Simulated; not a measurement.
## BeH2 (Ibam): Se_H, q = −1

How does the lattice of BeH2 (Ibam) respond to Se_H at charge −1, and which states lie at the filling edge? The model is a cell of 72 host atoms with 1 H taken out and 1 Se put in.

Main program and level: unnamed code; plane-wave PAW DFT, PBEsol; relaxation and single points of a defect supercell at fixed charge in a uniform background.

**1. Starting point**

The cell holds 72 atoms: 24 Be, 47 H and 1 Se. Its edges and angles: a = 11.555 Å, b = 8.530 Å, c = 9.625 Å, α = 78.8°, β = 46.4°, γ = 54.8°. It derives from BeH2 (space group Ibam). Nearest the centre at fractional (0.539, 0.461, 0.280): Se55 at 0.00 Å, Be23 at 1.44 Å, Be14 at 1.44 Å, H70 at 2.33 Å, H66 at 2.33 Å, H43 at 2.34 Å, H41 at 2.34 Å, H35 at 2.38 Å. The cell carries charge −1.

Screening for the image-charge correction: ε∞ = (3.63, 3.74, 3.59), ε0 = (4.37, 5.16, 5.26), from a response run on this crystal (DFPT, PBEsol) at that run's own cell.

The cell's shortest repeat is 8.0 Å.

**2. Geometry, PBEsol**

Each atom starts 0.05 Å or so off its site in a random direction: a symmetric start keeps its symmetry, and would miss off-centre moves and Jahn–Teller distortions. Forces are taken at one point at (¼, ¼, ¼). The cell holds 1 electron more than the neutral one, with a uniform background that keeps it neutral on the whole.

The input, qm1.relax/input.yaml:

```yaml
crystal:
  lattice:
    - [0.0, 8.75735955, 7.53777216]
    - [3.99332615, 0.0, 7.53777216]
    - [3.99332615, 8.75735955, 0.0]
  atoms:
    - { symbol: Be, position: [0.125, 0.625, 0.375] }
    - { symbol: Be, position: [0.375, 0.875, 0.625] }
    - { symbol: Be, position: [0.625, 0.125, 0.875] }
    - { symbol: Be, position: [0.875, 0.375, 0.125] }
    - { symbol: Be, position: [0.125, 0.625, 0.875] }
    - { symbol: Be, position: [0.375, 0.875, 0.125] }
    - { symbol: Be, position: [0.625, 0.125, 0.375] }
    - { symbol: Be, position: [0.875, 0.375, 0.625] }
    - { symbol: Be, position: [0.02468412, 0.47531588, 0.64340939] }
    - { symbol: Be, position: [0.27468412, 0.72531588, 0.89340939] }
    - { symbol: Be, position: [0.52468412, 0.97531588, 0.14340939] }
    - { symbol: Be, position: [0.77468412, 0.22531588, 0.39340939] }
    - { symbol: Be, position: [0.14340939, 0.35659061, 0.02468412] }
    - { symbol: Be, position: [0.39340939, 0.60659061, 0.27468412] }
    - { symbol: Be, position: [0.64340939, 0.85659061, 0.52468412] }
    - { symbol: Be, position: [0.89340939, 0.10659061, 0.77468412] }
    - { symbol: Be, position: [0.10659061, 0.89340939, 0.22531588] }
    - { symbol: Be, position: [0.35659061, 0.14340939, 0.47531588] }
    - { symbol: Be, position: [0.60659061, 0.39340939, 0.72531588] }
    - { symbol: Be, position: [0.85659061, 0.64340939, 0.97531588] }
    - { symbol: Be, position: [0.22531588, 0.77468412, 0.60659061] }
    - { symbol: Be, position: [0.47531588, 0.02468412, 0.85659061] }
    - { symbol: Be, position: [0.72531588, 0.27468412, 0.10659061] }
    - { symbol: Be, position: [0.97531588, 0.52468412, 0.35659061] }
    - { symbol: H, position: [0.16190418, 0.99209117, 0.24854513] }
    - { symbol: H, position: [0.41190418, 0.24209117, 0.49854513] }
    - { symbol: H, position: [0.66190418, 0.49209117, 0.74854513] }
    - { symbol: H, position: [0.91190418, 0.74209117, 0.99854513] }
    - { symbol: H, position: [0.00790883, 0.83809582, 0.40254049] }
    - { symbol: H, position: [0.25790883, 0.08809582, 0.65254049] }
    - { symbol: H, position: [0.50790883, 0.33809582, 0.90254049] }
    - { symbol: H, position: [0.75790883, 0.58809582, 0.15254049] }
    - { symbol: H, position: [0.24854513, 0.59745951, 0.66190418] }
    - { symbol: H, position: [0.49854513, 0.84745951, 0.91190418] }
    - { symbol: H, position: [0.74854513, 0.09745951, 0.16190418] }
    - { symbol: H, position: [0.99854513, 0.34745951, 0.41190418] }
    - { symbol: H, position: [0.09745951, 0.74854513, 0.99209117] }
    - { symbol: H, position: [0.34745951, 0.99854513, 0.24209117] }
    - { symbol: H, position: [0.59745951, 0.24854513, 0.49209117] }
    - { symbol: H, position: [0.84745951, 0.49854513, 0.74209117] }
    - { symbol: H, position: [0.21958051, 0.78041949, 0.46069034] }
    - { symbol: H, position: [0.46958051, 0.03041949, 0.71069034] }
    - { symbol: H, position: [0.71958051, 0.28041949, 0.96069034] }
    - { symbol: H, position: [0.96958051, 0.53041949, 0.21069034] }
    - { symbol: H, position: [0.21069034, 0.28930966, 0.46958051] }
    - { symbol: H, position: [0.46069034, 0.53930966, 0.71958051] }
    - { symbol: H, position: [0.71069034, 0.78930966, 0.96958051] }
    - { symbol: H, position: [0.96069034, 0.03930966, 0.21958051] }
    - { symbol: H, position: [0.03041949, 0.46958051, 0.78930966] }
    - { symbol: H, position: [0.28041949, 0.71958051, 0.03930966] }
    - { symbol: H, position: [0.53041949, 0.96958051, 0.28930966] }
    - { symbol: H, position: [0.78041949, 0.21958051, 0.53930966] }
    - { symbol: H, position: [0.03930966, 0.96069034, 0.78041949] }
    - { symbol: H, position: [0.28930966, 0.21069034, 0.03041949] }
    - { symbol: Se, position: [0.53930966, 0.46069034, 0.28041949] }
    - { symbol: H, position: [0.78930966, 0.71069034, 0.53041949] }
    - { symbol: H, position: [0.15254049, 0.50145487, 0.25790883] }
    - { symbol: H, position: [0.40254049, 0.75145487, 0.50790883] }
    - { symbol: H, position: [0.65254049, 0.00145487, 0.75790883] }
    - { symbol: H, position: [0.90254049, 0.25145487, 0.00790883] }
    - { symbol: H, position: [0.00145487, 0.65254049, 0.58809582] }
    - { symbol: H, position: [0.25145487, 0.90254049, 0.83809582] }
    - { symbol: H, position: [0.50145487, 0.15254049, 0.08809582] }
    - { symbol: H, position: [0.75145487, 0.40254049, 0.33809582] }
    - { symbol: H, position: [0.24209117, 0.41190418, 0.84745951] }
    - { symbol: H, position: [0.49209117, 0.66190418, 0.09745951] }
    - { symbol: H, position: [0.74209117, 0.91190418, 0.34745951] }
    - { symbol: H, position: [0.99209117, 0.16190418, 0.59745951] }
    - { symbol: H, position: [0.08809582, 0.25790883, 0.00145487] }
    - { symbol: H, position: [0.33809582, 0.50790883, 0.25145487] }
    - { symbol: H, position: [0.58809582, 0.75790883, 0.50145487] }
    - { symbol: H, position: [0.83809582, 0.00790883, 0.75145487] }
  host:
    repeats: [1, 1, 1]
    atoms:
      - { symbol: Be, position: [0.125, 0.625, 0.375] }
      - { symbol: Be, position: [0.375, 0.875, 0.625] }
      # ... 70 more atoms of the perfect host
total_charge: -1
basis:
  ecutwfc: 420
  xc_grid: 2
hamiltonian:
  xc: pbesol
kpoints:
  mp_grid: { grid: [1, 1, 1], shift: [0.25, 0.25, 0.25] }
scf:
  occupations: { method: fixed }
  max_iter: 100
output:
  forces: true
  charged_corrections:
    epsilon: [3.63, 3.74, 3.59]
    static_epsilon: [4.37, 5.16, 5.26]
    defect_position: [0.53931, 0.46069, 0.280419]
relax:
  f_tol: 0.02
  max_steps: 80
  random_displacement: { amplitude: 0.05, seed: 5355 }
checkpoint:
  write: "../qm1.relax.run"
  compress: false
  write_wavefunctions: true
  write_every: 100000
```

Command:

```sh
> dft run input.yaml --threads 4 --pin off --max-ram 7536MiB --backend cpu --events-out ev --progress --plain --runs-dir out
```

Numbers of over 12 decimals in the logs are rounded to 6 here.

Output:

```text
[... repeated set-up lines and file paths are left out, and long positions are rounded to six places ...]
Engine: dft, aarch64-unknown-linux-gnu
Pseudopotentials: kind: paw
Pseudopotential: Be, paw, valence charge 2, recommended cutoff 420 eV (normal), Be.paw
Pseudopotential: H, paw, valence charge 1, recommended cutoff 420 eV (normal), H.paw
Pseudopotential: Se, paw, valence charge 16, recommended cutoff 420 eV (normal), Se.paw
Functional definition: PBEsol
  exchange = pbesol_x
  correlation = pbesol_c
Crystal: 72 atoms, lattice volume = 527.207 Å³
Basis set: ecut = 420 eV, 10305 PW (Γ), exchange–correlation on 160×120×144 points (8 copies of the dense FFT grid, shifted against one another)
Bands: 128, of which v1, the nominal top of the filled ones, is band 56 counted from 1 (55 counted from 0)
Symmetry: 1 space group operations
k-points: 1
Non-local potential: Be, projectors of the file, l = 0: 2, l = 1: 2, l = 2: 1
Non-local potential: H, projectors of the file, l = 0: 2, l = 1: 1
Non-local potential: Se, projectors of the file, l = 0: 2, l = 1: 2, l = 2: 3, l = 3: 1
PAW form: soft (Blöchl's): semilocal exchange-correlation on the pseudo side does not see the compensation charge
PAW frozen core: Be, regenerated for the run's functional, and the local potential with it (the file was generated under x = pbe(κ = 0.804, μ = 0.219515), c = pbe(β = 0.066725))
PAW frozen core: Se, regenerated for the run's functional, and the local potential with it (the file was generated under x = pbe(κ = 0.804, μ = 0.219515), c = pbe(β = 0.066725))
PAW one-centre angular grid: Be, 110 points (default); XC on 64 Gauss nodes
PAW one-centre angular grid: H, 110 points (default); XC on 64 Gauss nodes
PAW one-centre angular grid: Se, 590 points (default); XC on 64 Gauss nodes
Initial density: superposition of atomic densities (neutral atoms scaled as one to the charged cell's electrons: chi_scale 0, normalization atom), corrected by the library's trained network
Initial wavefunctions: pseudopotential atomic-orbital guess
Functional: x = pbesol(κ = 0.804, μ = 0.123457), c = pbesol(β = 0.046)
SCF iter   1: F=—  HF=-8314.857715 eV  |F-HF|=—  |Δ(HF+E_count)|=         —  Δρ=1.31e-2  dr2=7.96e-1  ethr=1.77e-3  ⟨swp⟩=6.0  Hψ=514  notcnv=0  defer=67
preconditioner: auto → Resta (q_TF=auto, 2.107 Å⁻¹)  ε∞=2.8  [insulator: Δε(μ)=3.520 eV  Ē_g=12.338 eV  n_scr=78 (ndim 8)  ℏωp=16.3 eV  f_vac=0.000  ε∞_Penn≈2.8]
SCF iter   2: F=—  HF=-8314.627889 eV  |F-HF|=—  |Δ(HF+E_count)|=   2.30e-1  Δρ=6.32e-3  dr2=1.90e-1  ethr=7.11e-4  ⟨swp⟩=2.0  Hψ=138  notcnv=0  defer=69
SCF iter   3: F=—  HF=-8314.566600 eV  |F-HF|=—  |Δ(HF+E_count)|=   6.13e-2  Δρ=6.73e-4  dr2=2.71e-3  ethr=1.70e-4  ⟨swp⟩=2.0  Hψ=116  notcnv=0  defer=70
SCF iter   4: F=—  HF=-8314.567800 eV  |F-HF|=—  |Δ(HF+E_count)|=   1.20e-3  Δρ=1.85e-4  dr2=2.32e-4  ethr=2.42e-6  ⟨swp⟩=2.0  Hψ=194  notcnv=0  defer=70
SCF iter   5: F=—  HF=-8314.567922 eV  |F-HF|=—  |Δ(HF+E_count)|=   1.22e-4  Δρ=5.59e-5  dr2=2.09e-5  ethr=2.07e-7  ⟨swp⟩=2.0  Hψ=119  notcnv=0  defer=70
SCF iter   6: F=-8314.567923 eV  HF=-8314.567922 eV  |F-HF|=1.72e-6  |Δ(HF+E_count)|=   8.41e-7  Δρ=1.62e-5  dr2=1.77e-6  ethr=8.93e-9  ⟨swp⟩=4.0  Hψ=300  notcnv=0
SCF 1 converged in 6 iterations: F = -8314.567923 eV  dr2 = 1.77e-6
  greatest PAW one-centre occupation: 1.000 electrons in one spin orbital (limit 2), on the Se atom at site 54 (counted from 0), in its partial waves of l = 2
relax step   1: F+E_penalty+E_count = -8314.56792332 eV  Δ(F+E_penalty+E_count) = +0.000e0 eV  max|allowed force component| = 2.409e1 eV/Å  Δτ_max = 0.0000 Å  (6 SCF iters, dr2 threshold 1.00e-5 eV, accepted)
[... the SCF cycles and remarks between the steps are left out from here to the last step ...]
relax step   2: F+E_penalty+E_count = -8322.27854367 eV  Δ(F+E_penalty+E_count) = -7.711e0 eV  max|allowed force component| = 1.077e1 eV/Å  Δτ_max = 0.1949 Å  (5 SCF iters, dr2 threshold 1.00e-4 eV, accepted)
relax step   3: F+E_penalty+E_count = -8325.77973905 eV  Δ(F+E_penalty+E_count) = -3.501e0 eV  max|allowed force component| = 3.703e0 eV/Å  Δτ_max = 0.1987 Å  (5 SCF iters, dr2 threshold 1.00e-4 eV, accepted)
relax step   4: F+E_penalty+E_count = -8326.59499347 eV  Δ(F+E_penalty+E_count) = -8.153e-1 eV  max|allowed force component| = 9.547e-1 eV/Å  Δτ_max = 0.1670 Å  (5 SCF iters, dr2 threshold 1.00e-4 eV, accepted)
relax step   5: F+E_penalty+E_count = -8326.74403543 eV  Δ(F+E_penalty+E_count) = -1.490e-1 eV  max|allowed force component| = 2.264e-1 eV/Å  Δτ_max = 0.2000 Å  (6 SCF iters, dr2 threshold 6.06e-5 eV, accepted)
relax step   6: F+E_penalty+E_count = -8326.74732056 eV  Δ(F+E_penalty+E_count) = -3.285e-3 eV  max|allowed force component| = 2.838e-1 eV/Å  Δτ_max = 0.2000 Å  (6 SCF iters, dr2 threshold 3.20e-6 eV, accepted)
relax step   7: F+E_penalty+E_count = -8326.77690283 eV  Δ(F+E_penalty+E_count) = -2.958e-2 eV  max|allowed force component| = 1.078e-1 eV/Å  Δτ_max = 0.1247 Å  (5 SCF iters, dr2 threshold 5.03e-6 eV, accepted)
relax step   8: F+E_penalty+E_count = -8326.77787124 eV  Δ(F+E_penalty+E_count) = -9.684e-4 eV  max|allowed force component| = 7.124e-2 eV/Å  Δτ_max = 0.1294 Å  (6 SCF iters, dr2 threshold 1.67e-6 eV, accepted)
relax step   9: F+E_penalty+E_count = -8326.78502010 eV  Δ(F+E_penalty+E_count) = -7.149e-3 eV  max|allowed force component| = 2.354e-2 eV/Å  Δτ_max = 0.0819 Å  (5 SCF iters, dr2 threshold 7.32e-7 eV, accepted)
SCF iter   1: F=—  HF=-8326.788856 eV  |F-HF|=—  |Δ(HF+E_count)|=         —  Δρ=1.64e-3  dr2=1.01e-2  ethr=7.31e-5  ⟨swp⟩=5.0  Hψ=231  notcnv=0  defer=70
SCF iter   2: F=—  HF=-8326.786296 eV  |F-HF|=—  |Δ(HF+E_count)|=   2.56e-3  Δρ=7.80e-4  dr2=1.92e-3  ethr=9.04e-6  ⟨swp⟩=2.0  Hψ=141  notcnv=0  defer=70
SCF iter   3: F=—  HF=-8326.785798 eV  |F-HF|=—  |Δ(HF+E_count)|=   4.98e-4  Δρ=1.04e-4  dr2=4.07e-5  ethr=1.72e-6  ⟨swp⟩=2.0  Hψ=122  notcnv=0  defer=64
SCF iter   4: F=—  HF=-8326.785835 eV  |F-HF|=—  |Δ(HF+E_count)|=   3.71e-5  Δρ=1.19e-5  dr2=4.67e-7  ethr=3.64e-8  ⟨swp⟩=2.0  Hψ=116  notcnv=0  defer=63
SCF iter   5: F=-8326.785835 eV  HF=-8326.785835 eV  |F-HF|=1.60e-8  |Δ(HF+E_count)|=   9.15e-8  Δρ=2.21e-6  dr2=1.99e-8  ethr=8.93e-11  ⟨swp⟩=4.0  Hψ=270  notcnv=0
SCF 10 converged in 5 iterations: F = -8326.785835 eV  dr2 = 1.99e-8
relax step  10: F+E_penalty+E_count = -8326.78583497 eV  Δ(F+E_penalty+E_count) = -8.149e-4 eV  max|allowed force component| = 1.118e-2 eV/Å  Δτ_max = 0.0281 Å  (5 SCF iters, accepted)
NSCF: frozen V_eff on 1 k-points
the band table was solved once a step of the walk had ended and its energy, with any forces and stress, was formed, with the checks that follow a solve (817 applications of the Hamiltonian). They found nothing against the state; [...]
SCF converged after 5 iterations
Free energy (F): -8326.785835 eV
Harris-Foulkes:  -8326.785835 eV  (|F-HF|=1.60e-8)
Internal energy: -8326.785835 eV  (E = F + TS)
E sigma→0 (E₀):  -8326.785835 eV
Fermi energy:    1.592764 eV
--- Per-component energies (eV) ---
  E_band       = -745.961781
  E_kinetic    = 1265.051647
  E_local      = -4716.429979  (includes V_loc(G=0)·N_el)
  E_nonlocal   = -408.854273
  E_hartree    = 2049.690780
  E_xc         = -991.622614
  E_vxc        = -1141.003703  (∫ρ·V_xc dr)
  E_paw        = -3264.999249  (= ΣΔE_a)
  E_vpaw       = 155.955262  (= ΣTr[D̂ρ^β])
  E_aug_tail   = -0.060841  (compensation charges beyond the density's cutoff)
  E_ewald      = -2260.798508
  E_core_change = 1.237202  (= ΣΔE_core)
  E_smearing   = -0.000000  (= −TS)
  E_closure    = -0.000000  (closes the sum)
  E_deformation_potential = -9.660398  (in the stress; not in F)
  Σ components = -8326.785835   (vs F -8326.785835, Δ=0.00e0)
--- Forces (eV/Å), atoms counted from 1 ---
  atom   1  Be    -0.00222468    -0.00012528     0.00089261
  atom   2  Be     0.00512977    -0.00536798     0.00584580
  [... 11 atoms left out ...]
  atom  14  Be     0.00397924    -0.00028969     0.00667107
  [... 8 atoms left out ...]
  atom  23  Be    -0.00447335     0.00301538     0.00322839
  [... 11 atoms left out ...]
  atom  35  H      0.00023514     0.00121863    -0.00022475
  [... 5 atoms left out ...]
  atom  41  H      0.00228887     0.00129238    -0.00071822
  [... 1 atom left out ...]
  atom  43  H     -0.00115647     0.00315442    -0.00126225
  [... 11 atoms left out ...]
  atom  55  Se     0.00201063     0.00710871    -0.00056984
  [... 2 atoms left out ...]
  atom  58  H     -0.00114253    -0.00297551    -0.00280613
  [... 1 atom left out ...]
  atom  60  H      0.00008691    -0.00184257     0.00244541
  [... 5 atoms left out ...]
  atom  66  H      0.00031209     0.00069267    -0.00444933
  [... 3 atoms left out ...]
  atom  70  H      0.00094922    -0.00462432    -0.00519232
  [... 2 atoms left out ...]
  max |Σ_I F_I| component: 4.37e-5 eV/Å
--- Charged-cell corrections in eV (Makov–Payne, q = -1.000 e, ε = [4.370, 5.160, 5.260]) ---
  F (periodic)     = -8326.785835  (uncorrected; the corrections below are reported, never added to it)
  E_corr1          = +0.519439  (monopole, q²α_M/2ε̄L, of the cell on which ε is isotropic)
  F Makov-Payne    = -8326.266396  (F + E_corr1; no measured alignment; for a localised charge, not one spread in a band: unchecked)
  no potential alignment in this run, which stands beside a crystal: run the host's input off dft write-host-input, and read the two finished runs by dft place-levels (neither reads a slab, a wire or a sheet, whose cell leaves a vacuum)
--- Band table (eV) ---
  k-point 0: bands = ["-44.3402", "-44.3348", "-44.3055", "-44.2497", [... 120 left out ...] "12.8266", "12.9832", "13.0390", "13.1246"]
--- Relaxed structure (10 steps of the walk, 10 accepted, 0 SCFs on fresh bases) ---
  F+E_penalty+E_count = -8326.78583497 eV   max|allowed force component| = 1.118e-2 eV/Å
  atoms:
    - { symbol: Be, position: [0.115619, 0.631576, 0.377922] }
    - { symbol: Be, position: [0.362260, 0.892002, 0.638614] }
    [... 11 atoms left out ...]
    - { symbol: Be, position: [0.350502, 0.651099, 0.298875] }
    [... 8 atoms left out ...]
    - { symbol: Be, position: [0.786256, 0.211270, 0.068194] }
    [... 11 atoms left out ...]
    - { symbol: H, position: [0.793560, 0.043970, 0.139406] }
    [... 5 atoms left out ...]
    - { symbol: H, position: [0.170154, 0.830619, 0.480977] }
    [... 1 atom left out ...]
    - { symbol: H, position: [0.713673, 0.282628, 0.973503] }
    [... 11 atoms left out ...]
    - { symbol: Se, position: [0.535381, 0.465502, 0.344076] }
    [... 2 atoms left out ...]
    - { symbol: H, position: [0.345809, 0.817103, 0.540584] }
    [... 1 atom left out ...]
    - { symbol: H, position: [0.954913, 0.204403, -0.024701] }
    [... 5 atoms left out ...]
    - { symbol: H, position: [0.475254, 0.676957, 0.107372] }
    [... 3 atoms left out ...]
    - { symbol: H, position: [0.323621, 0.527634, 0.256989] }
    [... 2 atoms left out ...]
```

Elapsed: 47 s, on 4 threads of Arm Neoverse N1, shared host; peak memory 0.83 GiB.

Relaxation path:

| step | energy less that of the first step (eV) | largest force component (eV/Å) |
| --- | --- | --- |
| 1 | 0.0000 | 24.0850 |
| 2 | -7.7106 | 10.7714 |
| 3 | -11.2118 | 3.7032 |
| 4 | -12.0271 | 0.9547 |
| 5 | -12.1761 | 0.2264 |
| 6 | -12.1794 | 0.2838 |
| 7 | -12.2090 | 0.1078 |
| 8 | -12.2099 | 0.0712 |
| 9 | -12.2171 | 0.0235 |
| 10 | -12.2179 | 0.0112 |

The atoms that moved most (Å, from the sites as typed, ahead of the random displacement, the mean shift of all atoms taken out):

| atom | dx | dy | dz | length |
| --- | --- | --- | --- | --- |
| Se55 | 0.274 | 0.517 | 0.005 | 0.586 |
| H64 | -0.341 | 0.418 | 0.201 | 0.575 |
| H39 | -0.302 | 0.433 | -0.161 | 0.552 |
| H33 | 0.360 | -0.352 | -0.214 | 0.547 |
| H58 | 0.393 | -0.216 | 0.065 | 0.454 |
| Be23 | -0.406 | 0.192 | -0.021 | 0.449 |
| H41 | 0.282 | -0.261 | 0.004 | 0.384 |
| H35 | -0.303 | 0.192 | -0.066 | 0.364 |

The largest force component ends at 0.0112 eV/Å, within the tolerance of 0.02 eV/Å. The energy fell by 12.22 eV, counted from the randomly displaced start.

Neighbours of Se55 at the end:

| atom | distance (Å) |
| --- | --- |
| Be14 | 2.091 |
| Be23 | 2.128 |
| Be4 | 2.397 |
| Be7 | 2.407 |
| Be21 | 2.460 |
| H58 | 2.507 |
| H33 | 2.560 |
| H32 | 2.614 |
| H26 | 2.664 |

(Continued in part 2 of 2.)

[Logs are printed without paths, hosts, clocks, repeated set-up lines and the standing remarks that a program may print on its own settings, such as how far it seeks lower states.]

[Hosts, paths, dates, database ids (printed as entryN), source tags and the programs' standing remarks are cut or masked in the printed files.]

[A defect's name tells the site on which it was built; relaxed atoms can leave that site.]

[For some hosts the program warned that the k-mesh of the response run may be too coarse for force constants and the static dielectric constant; such warnings are not shown here.]
